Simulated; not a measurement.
# Bilayer T-PbI2: surface electronic structure, part 4 of 4

Aim: the bands that angle-resolved photoemission would see on bilayer T-PbI2, and the vacuum level. Spin–orbit coupling is left out of the bands unless a step names it.

DFT, PBEsol, plane-wave PAW, default files, scalar-relativistic.

So far, gap on the k-mesh (eV): step 2 (relaxing the atoms) 2.22; step 3 (bands by layer) 2.22; step 4 (field of 0.05 V/Å) 2.21; step 5 (field of 0.1 V/Å) 2.20; step 6 (field of 0.2 V/Å) 2.16.

### 7. Field of 0.3 V/Å (continued)

The electronic bands at the labelled points (eV, zero at the valence-band maximum; v1 is the highest filled band, c1 the lowest empty one):

```
  point     v4     v3     v2     v1    c1    c2    c3    c4
      K  -0.80  -0.75  -0.61  -0.02  3.53  3.56  4.21  4.21
halfway  -0.93  -0.57  -0.34  -0.04  3.12  3.33  3.55  3.64
      Γ  -0.69  -0.62  -0.62  -0.02  2.08  2.45  3.08  3.08
halfway  -0.70  -0.61  -0.53  -0.05  2.72  3.19  3.53  3.66
      M  -1.11  -0.69  -0.67  -0.40  2.87  3.29  3.73  3.89
halfway  -1.04  -0.75  -0.46  -0.21  3.35  3.53  3.83  4.00
      K  -0.80  -0.75  -0.61  -0.02  3.53  3.56  4.21  4.21
```

Side by side:

```
              quantity  this run  base run  difference
gap on the k-mesh (eV)    2.0818    2.2186      -0.137
```

The two runs differ clearly in the gap on the k-mesh: 2.08 eV against 2.22 eV.

### 8. Field of 0.4 V/Å

A field of 0.4 V/Å is put across the sheets, as a gate would, with the atoms held; the dipole correction keeps the images out.

The input, input.yaml:

```yaml
crystal:
  lattice:
    - [4.5549999999, 0.0, 0.0]
    - [-2.2774999999, 3.9447457141, 0.0]
    - [0.0, 0.0, 25.67481]
  atoms:
    - { symbol: I, position: [0.3333333333, 0.6666666667, 0.6998438767] }
    - { symbol: Pb, position: [0.0, 0.0, 0.6283466554] }
    - { symbol: I, position: [0.6666666667, 0.3333333333, 0.5571804308] }
    - { symbol: I, position: [0.3333333333, 0.6666666667, 0.4428195692] }
    - { symbol: Pb, position: [0.0, 0.0, 0.3716533446] }
    - { symbol: I, position: [0.6666666667, 0.3333333333, 0.3001561233] }
kpoints:
  mp_grid: { grid: [6, 6, 1] }
  band_path:
    path:
      - [0.3333333333333, 0.3333333333333, 0.0]
      - [0.0, 0.0, 0.0]
      - [0.5, 0.0, 0.0]
      - [0.3333333333333, 0.3333333333333, 0.0]
    npoints: 16
scf:
  occupations: { method: fermi_dirac, width: 0.02 }
  n_extra_bands: 14
hamiltonian:
  xc: pbesol
  pseudopotentials: { kind: paw }
output:
  forces: true
  write_potential: true
  volumetric_format: []
  fatbands: true
efield:
  axis: 3
  dipole_correction: true
  amplitude: 0.4
```

On the command line:

```bash
> dft run input.yaml --threads 4 --pin off --max-ram 11264MiB --backend cpu --events-out ev --progress --plain --runs-dir out
```

Numbers of over 12 decimals in the logs are rounded to 6 here.

The program printed:

```text
[...]
Crystal: 6 atoms, lattice volume = 461.333 Å³
Basis set: ecut = 420 eV, 9043 PW (Γ), exchange–correlation on 64×64×360 points (8 copies of the dense FFT grid, shifted against one another)
Bands: 62, of which v1, the nominal top of the filled ones, is band 48 counted from 1 (47 counted from 0)
Symmetry: 6 space group operations
k-points: 7 of 36 (time reversal used)
[...]
SCF iter  10: F=-53242.739291 eV  HF=-53242.739291 eV  |F-HF|=2.83e-9  |Δ(HF+E_count)|=   2.49e-7  Δρ=1.89e-6  dr2=2.31e-8  ethr=1.04e-10  p=0.441 e·Å  D=1.73e-1 V/Å  ΔV_dip=-4.44 eV  dr2_dipole=9.48e-10  V_vac-E_F(+/−)=7.26/2.72 eV  ⟨swp⟩=23.6  Hψ=4097  notcnv=0
SCF 1 converged in 10 iterations: F = -53242.739291 eV  dr2 = 2.31e-8
[...]
SCF converged after 10 iterations
Free energy (F): -53242.739291 eV
[...]
Internal energy: -53242.739291 eV  (E = F + TS)
E sigma→0 (E₀):  -53242.739291 eV
Fermi energy:    0.955346 eV
Dipole field:    D = 0.172903 V/Å  (p = 0.440814 e·Å, saw-weighted, corrected)
Work function:   not extracted (applied field tilts the vacuum); planar V_es + V_field profile in the machine report
[...]
--- Forces (eV/Å), atoms counted from 1 ---
  atom   1  I      0.00000000    -0.00000000    -0.00389828
  atom   2  Pb     0.00000000    -0.00000000     0.19590330
  atom   3  I     -0.00000000     0.00000000    -0.04956574
  atom   4  I     -0.00000000    -0.00000000    -0.08427185
  atom   5  Pb     0.00000000    -0.00000000     0.08508660
  atom   6  I     -0.00000000     0.00000000    -0.14311016
  max |Σ_I F_I| component: 1.44e-4 eV/Å
--- Band table (eV; the first three rows and the last of 7) ---
  k-point 0: bands = [... 44 lower, -0.7446, -0.6618, -0.6618, -0.1050, 1.9274, 2.3950, 2.9222, 2.9222, ... 10 higher]
  k-point 1: bands = [... 44 lower, -0.7991, -0.6363, -0.4654, -0.0569, 2.4525, 2.9256, 3.0979, 3.1823, ... 10 higher]
  k-point 2: bands = [... 44 lower, -1.0985, -0.7063, -0.6584, -0.3015, 2.6741, 3.2085, 3.5149, 3.7364, ... 10 higher]
  k-point 6: bands = [... 44 lower, -0.8849, -0.8189, -0.7430, -0.0941, 3.3886, 3.4333, 4.0573, 4.1325, ... 10 higher]
```

Run time: 55 s. Hardware: 4 threads of Arm Neoverse V1, shared host; peak memory 1.4 GiB.

Numbers from this step:

```yaml
free_energy: -53242.7393 eV
fermi_energy: 0.9553 eV
gap_on_the_k_mesh: 1.984 eV
gap_on_the_path: 1.978 eV
least_direct_gap_on_the_path: 2.032 eV
valence_top_on_path: 0.0066 eV
dipole_of_the_cell_along_the_normal: 0.441 e*A
```

Electronic bands along the path, in eV, zero at the valence-band maximum; v1 is the highest filled band, c1 the lowest empty one:

```
  point     v4     v3     v2     v1    c1    c2    c3    c4
      K  -0.83  -0.76  -0.69  -0.04  3.44  3.49  4.11  4.19
halfway  -0.95  -0.59  -0.43  -0.04  3.03  3.24  3.55  3.58
      Γ  -0.69  -0.60  -0.60  -0.05  1.98  2.45  2.98  2.98
halfway  -0.75  -0.61  -0.60  -0.06  2.63  3.19  3.44  3.57
      M  -1.16  -0.70  -0.70  -0.42  2.78  3.29  3.65  3.81
halfway  -1.07  -0.76  -0.53  -0.21  3.26  3.46  3.76  3.98
      K  -0.83  -0.76  -0.69  -0.04  3.44  3.49  4.11  4.19
```

The two runs compared:

```
              quantity  this run  base run  difference
gap on the k-mesh (eV)    1.9844    2.2186      -0.234
```

One result that differs is the gap on the k-mesh, 1.98 eV against 2.22 eV.

### 9. Results

| Quantity | Value |
| --- | --- |
| ionisation potential | 6.20 eV |
| electron affinity (Kohn–Sham) | 3.98 eV |

In words: The valence top of bilayer T-PbI2 lies 6.20 eV below the vacuum and the lowest empty level 3.98 eV. The gap on the path is nearly direct (the least direct gap, at Γ, is within 0.03 eV). At 21.2 eV the valence spectrum has its highest listed peak within 9.85 eV at 1.1 eV (I 5p). At 1486.7 eV the valence spectrum has its highest listed peaks within 13 eV at 1.0 eV (I 5p), 7.2 eV (Pb 6s) and 11.4 eV (I 5s), and the deeper Pb 5d line at 15.9 eV is higher still (without the spin–orbit splitting that a measurement shows). The shell named is the one with most of the intensity, cross sections included, not always the one with most states there. With a field of 0.4 V/Å along the normal, the gap moves from 2.22 to 1.98 eV. The in-plane lattice is the parent's, not this functional's own, and band edges are sensitive to such strain. Semilocal functionals put filled localised shells such as Pb 5d too near the top of the filled states. Spin–orbit coupling is left out, which matters for the heavy atoms here. The affinity uses the Kohn–Sham gap, which is too small, so the true affinity is lower and the true ionisation potential usually higher.

[Logs are printed without paths, hosts, clocks, repeated set-up lines and the standing remarks that a program may print on its own settings, such as how far it seeks lower states.]

[Hosts, paths, dates, database ids (printed as entryN), source tags and the programs' standing remarks are cut or masked in the printed files.]

[Maps of the electrostatic potential energy from the program leave out the sawtooth potential of an applied field or a dipole correction, so their vacuum need not be flat; work functions include it.]
